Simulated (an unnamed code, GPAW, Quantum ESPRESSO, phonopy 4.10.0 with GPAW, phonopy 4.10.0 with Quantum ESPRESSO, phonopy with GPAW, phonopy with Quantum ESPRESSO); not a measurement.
# C (P6_3/mmc once relaxed): phonons from several programs

Wanted: supercells of C (P6_3/mmc once relaxed) of one size, with several sources of forces.

Main program and level: Quantum ESPRESSO 7.5; DFT LDA, scalar-relativistic, plane waves, JTH PAW pseudopotentials (first level).

Report form: the programs' logs are mostly left out.

The database entry behind the starting cell differs from later determinations by our own check (an axis about 1.2 % long against later determinations), so it need not match the best structure at ambient conditions.

### Step 1. Set-up

It takes space group P6_3mc (No. 186, hexagonal). The conventional cell has a = 2.470 Å, b = 2.470 Å, c = 6.790 Å, α = 90.00°, β = 90.00°, γ = 120.00°. Nearest to C lie 3 C at 1.43 Å. Nearest to C lie 3 C at 1.43 Å.

Structure file:

```cif
data_structure
_symmetry_space_group_name_H-M 'P6_3mc'
_symmetry_Int_Tables_number 186
_cell_length_a 2.4700
_cell_length_b 2.4700
_cell_length_c 6.7900
_cell_angle_alpha 90.000
_cell_angle_beta 90.000
_cell_angle_gamma 120.000
_cell_volume 35.88
loop_
_atom_site_label
_atom_site_type_symbol
_atom_site_symmetry_multiplicity
_atom_site_Wyckoff_symbol
_atom_site_fract_x
_atom_site_fract_y
_atom_site_fract_z
_atom_site_occupancy
C1 C 2 a 0.00000 0.00000 0.00000 1
C2 C 2 b 0.33333 0.66667 0.00500 1
```

### Step 2. A first look

A cheap run with smearing and empty bands tells whether the crystal has a gap, which sets the smearing width and the k meshes later on.

This step: DFT LDA, scalar-relativistic, plane waves, PAW; PAW set soft_1 (unnamed code).

Contents of input.yaml:

```yaml
crystal:
  lattice:
    - [2.47, 0.0, 0.0]
    - [-1.235, 2.13908275, 0.0]
    - [0.0, 0.0, 6.79]
  atoms:
    - { symbol: C, position: [0.0, 0.0, 0.0] }
    - { symbol: C, position: [0.0, 0.0, 0.5] }
    - { symbol: C, position: [0.33333333, 0.66666667, 0.005] }
    - { symbol: C, position: [0.66666667, 0.33333333, 0.505] }
kpoints:
  mp_grid: { grid: [9, 9, 4] }
hamiltonian:
  xc: lda
  pseudopotentials: { kind: paw, paw: { folder: soft_1 }, xc_functional: pbe }
scf:
  occupations: { method: gaussian, width: 0.1 }
output:
  forces: true
  stress: true
  eigenvalues: true
```

Run with:

```
dft run input.yaml --threads 4 --pin off --max-ram 17408MiB --backend cpu --events-out ev --progress --plain --runs-dir out
```

The job ended after 0.55 s (4 threads of Arm Neoverse V1, shared host; peak memory 0.27 GiB; 1.7 s of CPU time).

Worked out from the results:

| Item | Value |
| --- | --- |
| pressure | -8.586 GPa |
| volume per atom | 8.969 Å³ |
| gap on the k-mesh | 0 eV |

No gap opens on this mesh, so smearing is kept; the start stands at -8.6 GPa.

### Step 3. Relaxing the cell, Quantum ESPRESSO LDA

A level has its own equilibrium cell, which is sought here; levels that aren't relaxed below take the first one's cell. Plane waves with JTH PAW potentials: the basis doesn't move with the atoms and converges with the cutoff.

This step: DFT LDA, scalar-relativistic, plane waves, JTH PAW pseudopotentials (Quantum ESPRESSO 7.5).

Contents of relax.py:

```python
import os
import numpy as np
from ase.io import read, write
from ase.calculators.espresso import Espresso, EspressoProfile
from ase.constraints import FixSymmetry
from ase.optimize import BFGS
from ase.filters import FrechetCellFilter

def calculator(label):
    return Espresso(profile=EspressoProfile(command='mpirun -n 4 pw.x -nk 4', pseudo_dir=os.path.abspath('pseudo')), directory=label,
                    pseudopotentials={'C': 'C.upf'}, kpts=(22, 22, 6),
                    input_data=dict(ecutwfc=68.0, ecutrho=340.0, occupations='smearing', smearing='fd', degauss=0.00735, conv_thr=1e-10,
                                    mixing_beta=0.7, electron_maxstep=200, tprnfor=True, tstress=True))

atoms = read('POSCAR')
atoms.set_constraint(FixSymmetry(atoms, symprec=1e-3))
atoms.calc = calculator('relax')
opt = BFGS(FrechetCellFilter(atoms), trajectory='relax.traj')
if not opt.run(fmax=0.002, steps=80):
    raise RuntimeError('relaxation not converged')
print('cell', atoms.cell.cellpar().round(4), 'volume per atom', round(atoms.get_volume() / len(atoms), 4))
```

Contents of POSCAR:

```
C 
 1.0000000000000000
     2.4700000000000002    0.0000000000000000    0.0000000000000000
    -1.2350000000000001    2.1390827500000000    0.0000000000000000
     0.0000000000000000    0.0000000000000000    6.7900000000000000
 C  
   4
Direct
  0.0000000000000000  0.0000000000000000  0.0000000000000000
  0.0000000000000000  0.0000000000000000  0.5000000000000000
  0.3333333300000000  0.6666666700000000  0.0050000000000000
  0.6666666700000000  0.3333333300000000  0.5050000000000000
```

Run with:

```
python relax.py
```

The steps of the relaxation:

```csv
step,energy less that of the first step (eV),largest force (eV/Å),volume (Å³)
1,0.0000,0.6006,35.88
2,-0.0295,0.2968,35.68
3,-0.0504,0.1225,35.28
4,-0.0521,0.1010,35.19
5,-0.0534,0.0101,35.07
6,-0.0534,0.0001,35.06
7,-0.0534,0.0099,35.06
8,-0.0535,0.0247,35.03
9,-0.0536,0.0450,34.95
10,-0.0539,0.0634,34.78
11,-0.0542,0.0605,34.53
12,-0.0544,0.0315,34.37
13,-0.0545,0.0052,34.36
14,-0.0545,0.0000,34.37
```

```csv
cell as run,before,after,change
a (Å),2.470,2.443,-1.1 %
b (Å),2.470,2.443,-1.1 %
c (Å),6.790,6.650,-2.1 %
volume (Å³/atom),8.97,8.59,-4.2 %
```

The atoms that moved most (Å, as changes of fractional coordinates times the final cell):

```csv
atom,dx,dy,dz,length
C3,0.000,0.000,-0.017,0.017
C4,0.000,0.000,-0.017,0.017
C1,0.000,0.000,0.017,0.017
C2,0.000,0.000,0.017,0.017
```

Final coordinates:

```
C
1.0
     2.44307    0.00000    0.00000
    -1.22154    2.11576    0.00000
     0.00000    0.00000    6.65026
C
4
Direct
  0.00000 0.00000 0.00250
  0.00000 0.00000 0.50250
  0.33333 0.66667 0.00250
  0.66667 0.33333 0.50250
```

Worked out from the results:

```
volume per atom : 8.594 Å³
```

The symmetry went from P6_3mc to P6_3/mmc, so the modes below belong to that structure, in the cell as given. The cutoff is raised for this step, since the stress converges more slowly than the forces and a low one would shrink the cell.

### Step 4. Forces on displaced supercells, Quantum ESPRESSO LDA (own cell)

Moving one atom of a 2×2×2 supercell by 0.02 Å and reading all forces gives a row of force constants; symmetry keeps the number of cells small.

Contents of forces.py:

```python
import os
import numpy as np
from ase.io import read, write
from ase.calculators.espresso import Espresso, EspressoProfile
from glob import glob

def calculator(label):
    return Espresso(profile=EspressoProfile(command='mpirun -n 4 pw.x -nk 4', pseudo_dir=os.path.abspath('pseudo')), directory=label,
                    pseudopotentials={'C': 'C.upf'}, kpts=(9, 9, 3),
                    input_data=dict(ecutwfc=50.0, ecutrho=250.0, occupations='smearing', smearing='fd', degauss=0.00735, conv_thr=1e-10,
                                    mixing_beta=0.7, electron_maxstep=200, tprnfor=True, tstress=False))

forces = []
for name in sorted(glob('POSCAR-*')):
    atoms = read(name, format='vasp')
    atoms.calc = calculator(name.replace('POSCAR', 'disp'))
    forces.append(atoms.get_forces())
    print(name, 'energy', round(atoms.get_potential_energy(), 6), 'eV  largest force', round(float(abs(forces[-1]).max()), 5), 'eV/A', flush=True)
np.save('forces.npy', np.array(forces))
```

Contents of POSCAR:

```
C 
 1.0000000000000000
     2.4430742958818272    0.0000000000000000    0.0000000000000000
    -1.2215371229409135    2.1157644180001993    0.0000000000000000
     0.0000000000000000    0.0000000000000000    6.6502605000000017
 C  
   4
Direct
  0.0000000000000000  0.0000000000000000  0.0024998999999999
  0.0000000000000000  0.0000000000000000  0.5024999000000000
  0.3333333333333333  0.6666666666666666  0.0024998999999999
  0.6666666666666666  0.3333333333333333  0.5024999000000000
```

Contents of displace.py:

```python
import phonopy
from phonopy.interface.calculator import read_crystal_structure, write_supercells_with_displacements

cell, info = read_crystal_structure('POSCAR', interface_mode='vasp')
ph = phonopy.Phonopy(cell, supercell_matrix=[2, 2, 2], primitive_matrix='P')
ph.generate_displacements(distance=0.02)
write_supercells_with_displacements('vasp', ph.supercell, ph.supercells_with_displacements)
ph.save('phonopy_disp.yaml')
print(len(ph.supercells_with_displacements), 'displaced supercells of', len(ph.supercell), 'atoms')
```

Run with:

```
python displace.py
python forces.py
```

The largest force component is 0.45 eV/Å. The forces are taken at 50 Ry, well under the cutoff of the relaxation, so they carry a larger basis error.

### Step 5. Force constants by phonopy, Quantum ESPRESSO LDA (own cell)

Forces over shifts give the constants, symmetry fills in the rest, and the drift of the forces is removed so that the acoustic modes vanish at Γ. Only wavevectors that fit the supercell are exact.

Contents of phonons.py:

```python
import numpy as np
import phonopy

ph = phonopy.load('phonopy_disp.yaml', produce_fc=False, is_nac=False)
f = np.load('forces.npy')
ph.forces = f - f.mean(axis=1, keepdims=True)
ph.produce_force_constants()
ph.symmetrize_force_constants()
ph.run_mesh([2, 2, 2], is_gamma_center=True)
for q, w, x in zip(ph.mesh.qpoints, ph.mesh.weights, ph.mesh.frequencies):
    print('q', np.round(q, 4), 'weight', w, 'THz', np.round(x, 3))
ph.run_mesh([15, 15, 15], is_gamma_center=True)
ph.run_thermal_properties(temperatures=[100, 300], cutoff_frequency=0.05)
for t, F, S, C in zip(*ph.thermal_properties.thermal_properties):
    print(f'T {t:.0f} K  F {F:.3f} kJ/mol  S {S:.3f} J/K/mol  Cv {C:.3f} J/K/mol')
```

Run with:

```
python phonons.py
```

Worked out from the results:

```
share of modes beyond 3i cm⁻¹ on the dense interpolated mesh       : 0
lowest frequency on the path                                       : 0 cm⁻¹
highest optical zone-centre mode (no LO-TO term)                   : 1603 cm⁻¹
lowest optical zone-centre mode                                    : 38.07 cm⁻¹
lowest mode on the q mesh (acoustic ones at the zone centre apart) : 25.72 cm⁻¹
```

No LO-TO term; unit eigenvectors of the mass-weighted matrix. Modes at Γ:

```csv
mode,frequency (cm⁻¹)
1,0.0
2,0.0
3,0.0
4,38.1
5,38.1
6,110.5
7,887.0
8,892.4
9,1598.7
10,1598.7
11,1602.8
12,1602.8
```

Displacements in mode 5 (38.1 cm⁻¹), the largest set to 1:
```
C1   0.82  1.00  0.00
C2  -0.82 -1.00  0.00
C3   0.82  1.00  0.00
C4  -0.82 -1.00  0.00
```

Displacements in mode 9 (1598.7 cm⁻¹), the largest set to 1:
```
C1  -0.35 -1.00  0.00
C2   0.35  1.00  0.00
C3   0.35  1.00  0.00
C4  -0.35 -1.00  0.00
```

Frequencies (cm⁻¹) at each irreducible wavevector; negative means imaginary. Frequencies by wavevector:

```csv
q (fractions),star,mode 1,mode 2,mode 3,mode 4,mode 10,mode 11,mode 12
0 0 0,1,0,0,0,38.07,1599,1603,1603
-0.5 0 0,3,475.7,484.2,625.7,625.7,1379,1438,1438
0 0 -0.5,1,25.72,25.72,25.72,25.72,1601,1601,1601
-0.5 0 -0.5,3,480.3,480.3,625.7,625.7,1377,1438,1438
```

Phonopy, no LO-TO term. The phonon branches at the labelled points (cm⁻¹):

```csv
point,branch 1,branch 2,branch 3,branch 4,branch 9,branch 10,branch 11,branch 12
Γ,0,0,0,38,1599,1599,1603,1603
halfway,281,302,418,420,1527,1529,1569,1572
M,476,484,626,626,1375,1379,1438,1438
halfway,493,500,614,616,1326,1328,1474,1474
K,552,552,553,558,1256,1256,1494,1494
halfway,320,338,534,535,1520,1522,1544,1546
Γ,0,0,0,38,1599,1599,1603,1603
halfway,13,13,35,35,1599,1599,1602,1602
A,26,26,26,26,1601,1601,1601,1601
halfway,292,292,419,419,1528,1528,1571,1571
L,480,480,626,626,1377,1377,1438,1438
halfway,497,497,615,615,1328,1328,1474,1474
H,553,553,555,555,1256,1256,1494,1494
halfway,329,329,534,534,1521,1521,1545,1545
A,26,26,26,26,1601,1601,1601,1601
jump to L,480,480,626,626,1377,1377,1438,1438
halfway,477,483,626,626,1375,1378,1438,1438
M,476,484,626,626,1375,1379,1438,1438
jump to H,553,553,555,555,1256,1256,1494,1494
halfway,552,552,553,557,1256,1256,1494,1494
K,552,552,553,558,1256,1256,1494,1494
```

The lowest mode on the 2×2×2 mesh, acoustic ones at Γ apart, lies at 26 cm⁻¹.

### Step 6. Forces on displaced supercells, GPAW LDA sz(dzp)

Atomic orbitals (sz(dzp)) on a grid make a smaller and less complete basis than plane waves.

This step: DFT LDA, scalar-relativistic, numerical atomic orbitals (sz(dzp)), GPAW PAW setups (GPAW 26.7.0).

Contents of forces.py:

```python
import os
import numpy as np
from ase.io import read, write
from gpaw import GPAW, FermiDirac
from glob import glob
from ase.parallel import parprint, world

def calculator(label):
    return GPAW(mode='lcao', basis='sz(dzp)', h=0.14, xc='LDA', kpts={'size': (9, 9, 3), 'gamma': True},
                occupations=FermiDirac(0.1), convergence={'density': 1e-7}, maxiter=200, txt=label + '.txt')

forces = []
for name in sorted(glob('POSCAR-*')):
    atoms = read(name, format='vasp')
    atoms.calc = calculator(name.replace('POSCAR', 'disp'))
    forces.append(atoms.get_forces())
    parprint(name, 'energy', round(atoms.get_potential_energy(), 6), 'eV  largest force', round(float(abs(forces[-1]).max()), 5), 'eV/A', flush=True)
if world.rank == 0:
    np.save('forces.npy', np.array(forces))
```

POSCAR is that of step 4.

displace.py is that of step 4.

Run with:

```
python displace.py
mpirun -n 4 gpaw python forces.py
```

Hardware: 4 MPI ranks.

Worked out from the results:

| Quantity | Value |
| --- | --- |
| net force left over, by displaced cell | 0.1517, 0.1641 eV/Å |

The largest force component is 0.57 eV/Å. The forces don't sum to zero: up to 0.16 eV/Å is left over, a ripple of the grid that the frequencies inherit.

### Step 7. Force constants by phonopy, GPAW LDA sz(dzp)

phonons.py is that of step 5.

Run with:

```
python phonons.py
```

Numbers from this step:

| Quantity | Value |
| --- | --- |
| share of modes beyond 3i cm⁻¹ on the dense interpolated mesh | 0.0066 |
| lowest frequency on the path | -146.0 cm⁻¹ |
| highest optical zone-centre mode (no LO-TO term) | 1810 cm⁻¹ |
| lowest optical zone-centre mode | -146.0 cm⁻¹ |
| lowest mode on the q mesh (acoustic ones at the zone centre apart) | -146.0 cm⁻¹ |

No LO-TO term; unit eigenvectors of the mass-weighted matrix. Modes at Γ (negative means imaginary):

```csv
mode,frequency (cm⁻¹)
1,-146.0
2,-62.2
3,-62.2
4,0.0
5,0.0
6,0.0
7,754.2
8,756.3
9,1807.6
10,1807.6
11,1809.8
12,1809.8
```

Displacements in mode 1 (-146.0 cm⁻¹), the largest set to 1:
```
C1   0.00  0.00 -0.98
C2   0.00  0.00  0.98
C3   0.00  0.00 -1.00
C4   0.00  0.00  1.00
```

Displacements in mode 3 (-62.2 cm⁻¹), the largest set to 1:
```
C1  -0.78 -1.00  0.00
C2   0.78  1.00  0.00
C3  -0.78 -0.99  0.00
C4   0.78  0.99  0.00
```

Frequencies (cm⁻¹) at each irreducible wavevector; negative means imaginary. Frequencies by wavevector:

```csv
q (fractions),star,mode 1,mode 2,mode 3,mode 4,mode 10,mode 11,mode 12
0 0 0,1,-146,-62.16,-62.16,0,1808,1810,1810
-0.5 0 0,3,392.4,393.4,495.3,495.7,1576,1712,1713
0 0 -0.5,1,-97.45,-97.45,-70.17,-70.17,1809,1809,1809
-0.5 0 -0.5,3,393.1,393.1,495.4,495.4,1576,1713,1713
```

Phonopy, no LO-TO term. Phonon branches along the path, in cm⁻¹:

```csv
point,branch 1,branch 2,branch 3,branch 4,branch 9,branch 10,branch 11,branch 12
Γ,-146,-62,-62,0,1808,1808,1810,1810
halfway,198,231,370,374,1758,1758,1763,1764
M,392,393,495,496,1576,1576,1712,1713
halfway,398,399,481,482,1511,1512,1749,1750
K,425,425,445,448,1409,1409,1772,1772
halfway,237,262,492,493,1726,1726,1764,1764
Γ,-146,-62,-62,0,1808,1808,1810,1810
halfway,-133,-68,-68,-50,1808,1808,1810,1810
A,-98,-98,-70,-70,1809,1809,1809,1809
halfway,216,216,370,370,1758,1758,1764,1764
L,393,393,495,495,1576,1576,1713,1713
halfway,399,399,481,481,1512,1512,1749,1749
H,426,426,446,446,1407,1407,1772,1772
halfway,250,250,491,491,1726,1726,1764,1764
A,-98,-98,-70,-70,1809,1809,1809,1809
jump to L,393,393,495,495,1576,1576,1713,1713
halfway,393,393,495,496,1576,1576,1712,1713
M,392,393,495,496,1576,1576,1712,1713
jump to H,426,426,446,446,1407,1407,1772,1772
halfway,425,425,445,447,1408,1408,1772,1772
K,425,425,445,448,1409,1409,1772,1772
```

The thermal lines of the log leave the imaginary modes out and are not taken as results.

The highest mode goes from 1603 cm⁻¹ in the first level to 1810 cm⁻¹ in the same cell. An imaginary mode of 146i cm⁻¹ appears.

### Step 8. Side by side: Quantum ESPRESSO LDA JTH PAW 50 (own cell) and GPAW LDA sz(dzp)

Modes are matched by rank at each shared wavevector, so modes of unlike symmetry can be paired where their order differs.

Numbers from this step:

```
root-mean-square difference             : 162.4 cm⁻¹
largest difference                      : 275.0 cm⁻¹
root-mean-square difference on the path : 152.7 cm⁻¹
largest difference on the path          : 277.6 cm⁻¹
```

The 12 of 45 modes that differ most. Frequencies side by side:

```csv
q (reciprocal lattice),mode,Quantum ESPRESSO LDA JTH PAW 50 (own cell) (cm⁻¹),GPAW LDA sz(dzp) (cm⁻¹)
0 0 0,9,1599,1808
0 0 0,10,1599,1808
0 0 0,11,1603,1810
0 0 0,12,1603,1810
-0.5 0 0,11,1438,1712
-0.5 0 0,12,1438,1713
0 0 -0.5,9,1601,1809
0 0 -0.5,10,1601,1809
0 0 -0.5,11,1601,1809
0 0 -0.5,12,1601,1809
-0.5 0 -0.5,11,1438,1713
-0.5 0 -0.5,12,1438,1713
```

Lines: Quantum ESPRESSO LDA JTH PAW 50 (own cell). The phonon branches at the labelled points (cm⁻¹):

(Unchanged from step 5.)

The same for GPAW LDA sz(dzp):

```csv
point,branch 1,branch 2,branch 3,branch 4,branch 9,branch 10,branch 11,branch 12
Γ,-146,-62,-62,0,1808,1808,1810,1810
M,392,393,495,496,1576,1576,1712,1713
K,425,425,445,448,1409,1409,1772,1772
Γ,-146,-62,-62,0,1808,1808,1810,1810
A,-98,-98,-70,-70,1809,1809,1809,1809
L,393,393,495,495,1576,1576,1713,1713
H,426,426,446,446,1407,1407,1772,1772
A,-98,-98,-70,-70,1809,1809,1809,1809
L,393,393,495,495,1576,1576,1713,1713
M,392,393,495,496,1576,1576,1712,1713
H,426,426,446,446,1407,1407,1772,1772
K,425,425,445,448,1409,1409,1772,1772
```

Differences on the mesh leave out the acoustic modes at Γ and count each listed wavevector once.

The largest difference on the solved modes is 275.0 cm⁻¹, 17 % of the first level's highest frequency, between 1438 and 1713 cm⁻¹ as paired by rank.

### Step 9. Forces on displaced supercells, GPAW LDA

A uniform real-space grid takes the place of plane waves; its spacing sets the accuracy.

This step: DFT LDA, scalar-relativistic, real-space grid, GPAW PAW setups (GPAW 26.7.0).

forces.py: that of step 6 with these lines changed.

```diff
@@ -8,4 +8,4 @@
 def calculator(label):
-    return GPAW(mode='lcao', basis='sz(dzp)', h=0.14, xc='LDA', kpts={'size': (9, 9, 3), 'gamma': True},
-                occupations=FermiDirac(0.1), convergence={'density': 1e-7}, maxiter=200, txt=label + '.txt')
+    return GPAW(mode='fd', h=0.14, xc='LDA', kpts={'size': (9, 9, 3), 'gamma': True}, occupations=FermiDirac(0.1),
+                convergence={'forces': 1e-4, 'density': 1e-6}, maxiter=200, txt=label + '.txt')
```

POSCAR is that of step 6.

displace.py is that of step 6.

Run with:

```
python displace.py
mpirun -n 4 gpaw python forces.py
```

The run ended with an error: “signal 9 (Killed)”.

The program stopped before it gave forces, so this level gives no phonons.

### Step 10. All levels side by side

Results are set side by side.

No LO-TO term in any row. Ladder, by row:

```csv
level,volume (Å³/atom),highest (cm⁻¹),mean of the real modes (cm⁻¹),"deepest imaginary point, path included (cm⁻¹; 0: none)",zero-point energy (eV/cell),supercell
Quantum ESPRESSO LDA JTH PAW 50 (own cell),8.594,1603,943,0,0.7015,2x2x2
GPAW LDA sz(dzp),8.594,1810,985.3,-146,–,2x2x2
```

The highest mode spans 1602.8 to 1809.8 cm⁻¹ over the rows.

### Step 11. Results

| Quantity | Value |
| --- | --- |
| space group after relaxation | P6_3/mmc |
| highest optical zone-centre mode (no LO-TO term) (first level) | 1603 cm⁻¹ |
| lowest mode on the q mesh (acoustic ones at the zone centre apart) (first level) | 25.7 cm⁻¹ |
| highest frequency, Quantum ESPRESSO LDA JTH PAW 50 (own cell) | 1603 cm⁻¹ |
| highest frequency, GPAW LDA sz(dzp) | 1810 cm⁻¹ |

**Reading.** In the first level's cell, GPAW LDA sz(dzp) misses Quantum ESPRESSO LDA JTH PAW 50 by 10 % of its highest frequency (root mean square). With Quantum ESPRESSO LDA, C (Graphite 2H) is stable on the wavevectors solved, and its spectrum reaches 1603 cm⁻¹. Imaginary modes count as negative numbers here; near zero a small change of the force constants moves a frequency far, so these shares overstate differences in soft modes and another measure could rank the levels otherwise. The forces of GPAW LDA sz(dzp) don't sum to zero, a ripple of the grid, which takes part in the differences above. Where modes are paired by rank, a crossing of modes can hide larger changes than these shares show. No phonons were obtained from GPAW LDA. These are harmonic frequencies at zero temperature: anharmonic shifts and linewidths and thermal expansion are left out. In a metal the frequencies hang on the k mesh and the smearing, most of all near Kohn anomalies. The unnamed code's run uses PAW files made for PBE under another functional. The q mesh stands for a supercell only 4.9 Å across, so branches between the solved wavevectors are rough. The electrons are smeared by 0.1 eV in the forces, which acts like an electron temperature; in a metal or semimetal, modes can move by several per cent with it and with the k mesh.

[Host names and launcher messages were left out of these logs when they were recorded.]

[Logs are printed without paths, hosts, clocks, repeated set-up lines and the standing remarks that a program may print on its own settings, such as how far it seeks lower states.]

[Hosts, paths, dates, database ids (printed as entryN), source tags and the programs' standing remarks are cut or masked in the printed files.]
